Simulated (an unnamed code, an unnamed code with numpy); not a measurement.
# Carriers in AlAs, part 2 of 2

Wanted: the gap, valleys, effective masses and constant-relaxation-time transport of AlAs.

unnamed code; DFT PBE, scalar-relativistic, plane waves, norm-conserving pseudopotentials.

So far, gap on the ground-state mesh (eV): 1.44 in steps 2, 3 and 5.

### 6. Transport from the interpolated bands

The bands are interpolated by star functions and summed on a fine mesh. With rigid bands and one relaxation time τ, the Seebeck coefficient is free of τ and the conductivities scale with it.

This step: DFT PBE, scalar-relativistic, plane waves, norm-conserving pseudopotentials (unnamed code with numpy post-processing).

Numbers from this step:

```
hole density-of-states mass at 300 K     : 1.8 m_e, all valleys
electron density-of-states mass at 300 K : 0.764 m_e, all valleys; rough where light
gap used                                 : 1.443 eV
```

Rigid bands, constant relaxation time; rows that the mesh does not resolve are left out; x, y and z agree. Transport, by row, the first 40 of 48 rows:

| T (K) | doping (cm^-3, + holes) | mu - E_VBM (eV) | S x (uV/K) | sigma/tau x (1/(Ω m s)) | kappa_e/tau x (W/(m K s)) | S² sigma/tau x (W/(m K² s)) | R_H, B along z (cm³/C) | Lorenz number (1e-8 V²/K²) | conductivity mass (m_e) | minority/majority carriers | mean S with tau ~ 1/DOS (uV/K) |
| --- | --- | --- | --- | --- | --- | --- | --- | --- | --- | --- | --- |
| 300 | -1.00e21 | 1.841 | -29.6 | 6.47e19 | 4.72e14 | 5.65e10 | -0.00441 | 2.43 | 0.436 | 7.10e-33 | -12.1 |
| 300 | -3.00e20 | 1.638 | -53.8 | 2.22e19 | 1.55e14 | 6.41e10 | -0.0178 | 2.33 | 0.382 | 6.20e-29 | -28.4 |
| 300 | -1.00e20 | 1.536 | -99.8 | 8.04e18 | 5.16e13 | 8.01e10 | -0.0555 | 2.14 | 0.351 | 9.50e-27 | -65 |
| 300 | -3.00e19 | 1.473 | -178.6 | 2.50e18 | 1.46e13 | 7.99e10 | -0.187 | 1.95 | 0.338 | 3.60e-25 | -137 |
| 300 | -1.00e19 | 1.435 | -264.9 | 8.43e17 | 4.73e12 | 5.91e10 | -0.562 | 1.87 | 0.334 | 4.80e-24 | -219.2 |
| 300 | -3.00e18 | 1.4 | -365.5 | 2.54e17 | 1.40e12 | 3.39e10 | -1.88 | 1.84 | 0.333 | 6.20e-23 | -317.8 |
| 300 | -1.00e18 | 1.37 | -459.2 | 8.46e16 | 4.65e11 | 1.78e10 | -5.63 | 1.83 | 0.333 | 5.80e-22 | -410.9 |
| 300 | -1.00e17 | 1.31 | -657.2 | 8.47e15 | 4.64e10 | 3.66e9 | -56.3 | 1.83 | 0.333 | 5.90e-20 | -608.6 |
| 300 | 1.00e17 | 0.1657 | 794.3 | 5.69e15 | 2.97e10 | 3.59e9 | 64.2 | 1.74 | 0.496 | 5.90e-20 | 732.9 |
| 300 | 1.00e18 | 0.106 | 595.9 | 5.69e16 | 2.97e11 | 2.02e10 | 6.42 | 1.74 | 0.495 | 5.90e-22 | 534.8 |
| 300 | 3.00e18 | 0.0774 | 501.4 | 1.71e17 | 8.91e11 | 4.30e10 | 2.14 | 1.74 | 0.495 | 6.50e-23 | 440.9 |
| 300 | 1.00e19 | 0.0453 | 398.1 | 5.72e17 | 2.97e12 | 9.07e10 | 0.637 | 1.73 | 0.493 | 5.60e-24 | 339.7 |
| 300 | 3.00e19 | 0.0145 | 304.7 | 1.73e18 | 8.95e12 | 1.61e11 | 0.209 | 1.72 | 0.488 | 5.70e-25 | 252 |
| 300 | 1.00e20 | -0.0246 | 204.3 | 5.88e18 | 3.05e13 | 2.46e11 | 0.0601 | 1.73 | 0.479 | 3.80e-26 | 167.4 |
| 300 | 3.00e20 | -0.0746 | 117.3 | 1.77e19 | 9.99e13 | 2.43e11 | 0.0187 | 1.88 | 0.478 | 1.80e-27 | 96.8 |
| 300 | 1.00e21 | -0.1801 | 52.1 | 5.35e19 | 3.73e14 | 1.45e11 | 0.0051 | 2.32 | 0.527 | 9.20e-30 | 30.1 |
| 600 | -1.00e21 | 1.833 | -59.4 | 6.46e19 | 9.32e14 | 2.28e11 | -0.00435 | 2.41 | 0.437 | 7.60e-17 | -26.5 |
| 600 | -3.00e20 | 1.625 | -103.8 | 2.16e19 | 2.85e14 | 2.33e11 | -0.0174 | 2.2 | 0.391 | 1.40e-14 | -61.4 |
| 600 | -1.00e20 | 1.511 | -171.2 | 7.68e18 | 9.26e13 | 2.25e11 | -0.0544 | 2.01 | 0.367 | 3.90e-13 | -123 |
| 600 | -3.00e19 | 1.426 | -263.5 | 2.37e18 | 2.71e13 | 1.64e11 | -0.184 | 1.91 | 0.357 | 6.70e-12 | -212.3 |
| 600 | -1.00e19 | 1.363 | -354.7 | 7.96e17 | 8.93e12 | 1.00e11 | -0.552 | 1.87 | 0.354 | 6.80e-11 | -302.3 |
| 600 | -3.00e18 | 1.298 | -457.2 | 2.39e17 | 2.67e12 | 5.00e10 | -1.84 | 1.86 | 0.353 | 8.00e-10 | -404.4 |
| 600 | -1.00e18 | 1.241 | -551.5 | 7.98e16 | 8.88e11 | 2.43e10 | -5.53 | 1.85 | 0.353 | 7.30e-9 | -498.5 |
| 600 | -1.00e17 | 1.121 | -749.8 | 7.99e15 | 8.88e10 | 4.49e9 | -55.3 | 1.85 | 0.353 | 7.30e-7 | -696.7 |
| 600 | 1.00e17 | 0.3907 | 868.4 | 5.67e15 | 5.63e10 | 4.28e9 | 56.8 | 1.66 | 0.497 | 7.30e-7 | 827.8 |
| 600 | 1.00e18 | 0.2716 | 670 | 5.67e16 | 5.63e11 | 2.54e10 | 5.68 | 1.66 | 0.497 | 7.30e-9 | 629.5 |
| 600 | 3.00e18 | 0.2146 | 575.3 | 1.70e17 | 1.69e12 | 5.63e10 | 1.89 | 1.66 | 0.497 | 8.10e-10 | 534.9 |
| 600 | 1.00e19 | 0.1518 | 471.7 | 5.67e17 | 5.65e12 | 1.26e11 | 0.566 | 1.66 | 0.497 | 7.20e-11 | 431.7 |
| 600 | 3.00e19 | 0.0933 | 377.4 | 1.70e18 | 1.70e13 | 2.42e11 | 0.188 | 1.67 | 0.497 | 7.70e-12 | 338.3 |
| 600 | 1.00e20 | 0.0251 | 274.9 | 5.66e18 | 5.79e13 | 4.27e11 | 0.0557 | 1.71 | 0.498 | 6.20e-13 | 238.4 |
| 600 | 3.00e20 | -0.0486 | 184.6 | 1.68e19 | 1.83e14 | 5.71e11 | 0.018 | 1.82 | 0.505 | 5.00e-14 | 151.4 |
| 600 | 1.00e21 | -0.1686 | 101.6 | 5.24e19 | 6.65e14 | 5.41e11 | 0.00506 | 2.11 | 0.538 | 1.50e-15 | 69.4 |
| 900 | -1.00e21 | 1.82 | -89.5 | 6.44e19 | 1.40e15 | 5.15e11 | -0.00428 | 2.42 | 0.438 | 2.30e-11 | -42.4 |
| 900 | -3.00e20 | 1.601 | -147.2 | 2.11e19 | 4.13e14 | 4.56e11 | -0.0168 | 2.18 | 0.401 | 1.30e-9 | -93.5 |
| 900 | -1.00e20 | 1.47 | -223.5 | 7.35e18 | 1.35e14 | 3.67e11 | -0.0526 | 2.04 | 0.383 | 2.10e-8 | -166.7 |
| 900 | -3.00e19 | 1.36 | -320.1 | 2.25e18 | 3.99e13 | 2.30e11 | -0.178 | 1.97 | 0.376 | 2.90e-7 | -261.8 |
| 900 | -1.00e19 | 1.269 | -412.6 | 7.54e17 | 1.32e13 | 1.28e11 | -0.536 | 1.95 | 0.374 | 2.80e-6 | -353.9 |
| 900 | -3.00e18 | 1.174 | -515.6 | 2.27e17 | 3.98e12 | 6.02e10 | -1.79 | 1.95 | 0.373 | 3.20e-5 | -456.7 |
| 900 | -1.00e18 | 1.088 | -609.6 | 7.56e16 | 1.38e12 | 2.81e10 | -5.36 | 2.03 | 0.373 | 2.90e-4 | -551 |
| 900 | -1.00e17 | 0.9116 | -766.4 | 7.93e15 | 7.01e11 | 4.66e9 | -49.5 | 9.82 | 0.365 | 0.028 | -736.8 |

Mean of the diagonal. The Seebeck coefficient by p-type doping:

| p-type doping (cm^-3) | 300 K (μV/K) | 600 K (μV/K) | 900 K (μV/K) |
| --- | --- | --- | --- |
| 1.0e17 | 794 | 868 | 839 |
| 1.0e18 | 596 | 670 | 717 |
| 3.0e18 | 501 | 575 | 623 |
| 1.0e19 | 398 | 472 | 520 |
| 3.0e19 | 305 | 377 | 425 |
| 1.0e20 | 204 | 275 | 323 |
| 3.0e20 | 117 | 185 | 232 |
| 1.0e21 | 52.1 | 102 | 142 |

The density of states by energy, zero at the valence-band maximum; read off at these points:

| energy (eV) | density of states (states/eV/cell) |
| --- | --- |
| -1.46 | 1.67 |
| -1.40 | 1.58 |
| -1.20 | 1.63 |
| -1.00 | 1.47 |
| -0.80 | 1.41 |
| -0.60 | 0.816 |
| -0.40 | 0.596 |
| -0.20 | 0.386 |
| 0.00 | 0.021 |
| 0.20 | 0 |
| 0.40 | 0 |
| 0.60 | 0 |
| 0.80 | 0 |
| 1.00 | 0 |
| 1.20 | 0 |
| 1.40 | 0 |
| 1.60 | 0.093 |
| 1.80 | 0.153 |
| 2.00 | 0.275 |
| 2.20 | 0.457 |
| 2.40 | 0.702 |
| 2.60 | 1.00 |
| 2.80 | 1.29 |
| 2.88 | 1.44 |
| 2.92 | 1.62 |

Settings: bands on 16×16×16 points, 940 star functions (5 a point), sums on 99×99×99; no shift of the gap.

The thermal density-of-states mass of electrons, 0.76 mₑ, agrees with 0.76 mₑ from the curvature and the valley count.

### 7. What came out

| Quantity | Value |
| --- | --- |
| gap | 1.443 eV, indirect |
| valence-band maximum | Γ |
| conduction-band minimum | X |
| electron masses (mₑ) | 0.238, 0.238, 0.855 |
| electron valleys | 3 |
| hole masses along [100], from the top branch down (mₑ) | 0.48, 0.48, 0.119 |
| hole masses along [111], from the top branch down (mₑ) | 1.21, 1.21, 0.0916 |
| Seebeck coefficient at 300 K, n-type 1e19 cm⁻³ (x, y, z) | -265, -265, -265 µV/K |
| Seebeck coefficient at 300 K, p-type 1e19 cm⁻³ (x, y, z) | 398, 398, 398 µV/K |

What this shows: AlAs has an indirect gap of 1.44 eV at this level, from Γ to X, with conductivity masses of 0.31 mₑ (from the curvature) for electrons and 0.49 mₑ (thermal average) for holes. The conduction valley is strongly anisotropic: its heaviest mass is 3.6 times its lightest. The valence top is 3-fold degenerate, so holes have several branches whose masses depend on direction. Spin–orbit coupling, left out here, would split a branch off, which lowers the hole density of states and the p-type Seebeck coefficient. At 1e20 cm⁻³ and 300 K the power factor over τ is larger for holes, by a factor of 3.1; equal relaxation times are assumed, which favours heavy bands. Between 1e17 and 1e18 cm⁻³ the Seebeck coefficient of holes falls by 198 µV/K, the (k/e) ln 10 = 198 µV/K a decade of a non-degenerate gas. Semilocal functionals usually give gaps that are too small, and light masses that are too light along with them. Spin–orbit coupling is left out, which can shift and split bands of the heavier elements. The cell is held at the given size, where this functional leaves a pressure of 2.6 GPa; gaps, masses and elastic constants belong to that cell.

Measured cost of this study's runs, whether or not they are used above (unnamed code, PBE, AlAs, 2 atoms, cutoff 1142.9 eV), all on 4 threads of Intel Xeon at 2.50GHz (Skylake/Cascade Lake), shared host:

| run | k-mesh | dense mesh | wall time |
| --- | --- | --- | --- |
| SCF | 6×6×6 | – | 11 s |
| SCF | 8×8×8 | – | 13 s |
| SCF, dense-mesh levels and bands, from a saved state | 8×8×8 | 16×16×16 | 28 s |
| SCF and states at listed k-points, from a saved state | 8×8×8 | – | 36 s |

Each time is that of one step. Some steps read the files of earlier runs, which need not all be listed here.

[Launcher and loader lines and one remark on files are left out of these logs.]

[Logs are printed without paths, hosts, clocks, repeated set-up lines and the standing remarks that a program may print on its own settings, such as how far it seeks lower states.]

[Hosts, paths, dates, database ids (printed as entryN), source tags and the programs' standing remarks are cut or masked in the printed files.]
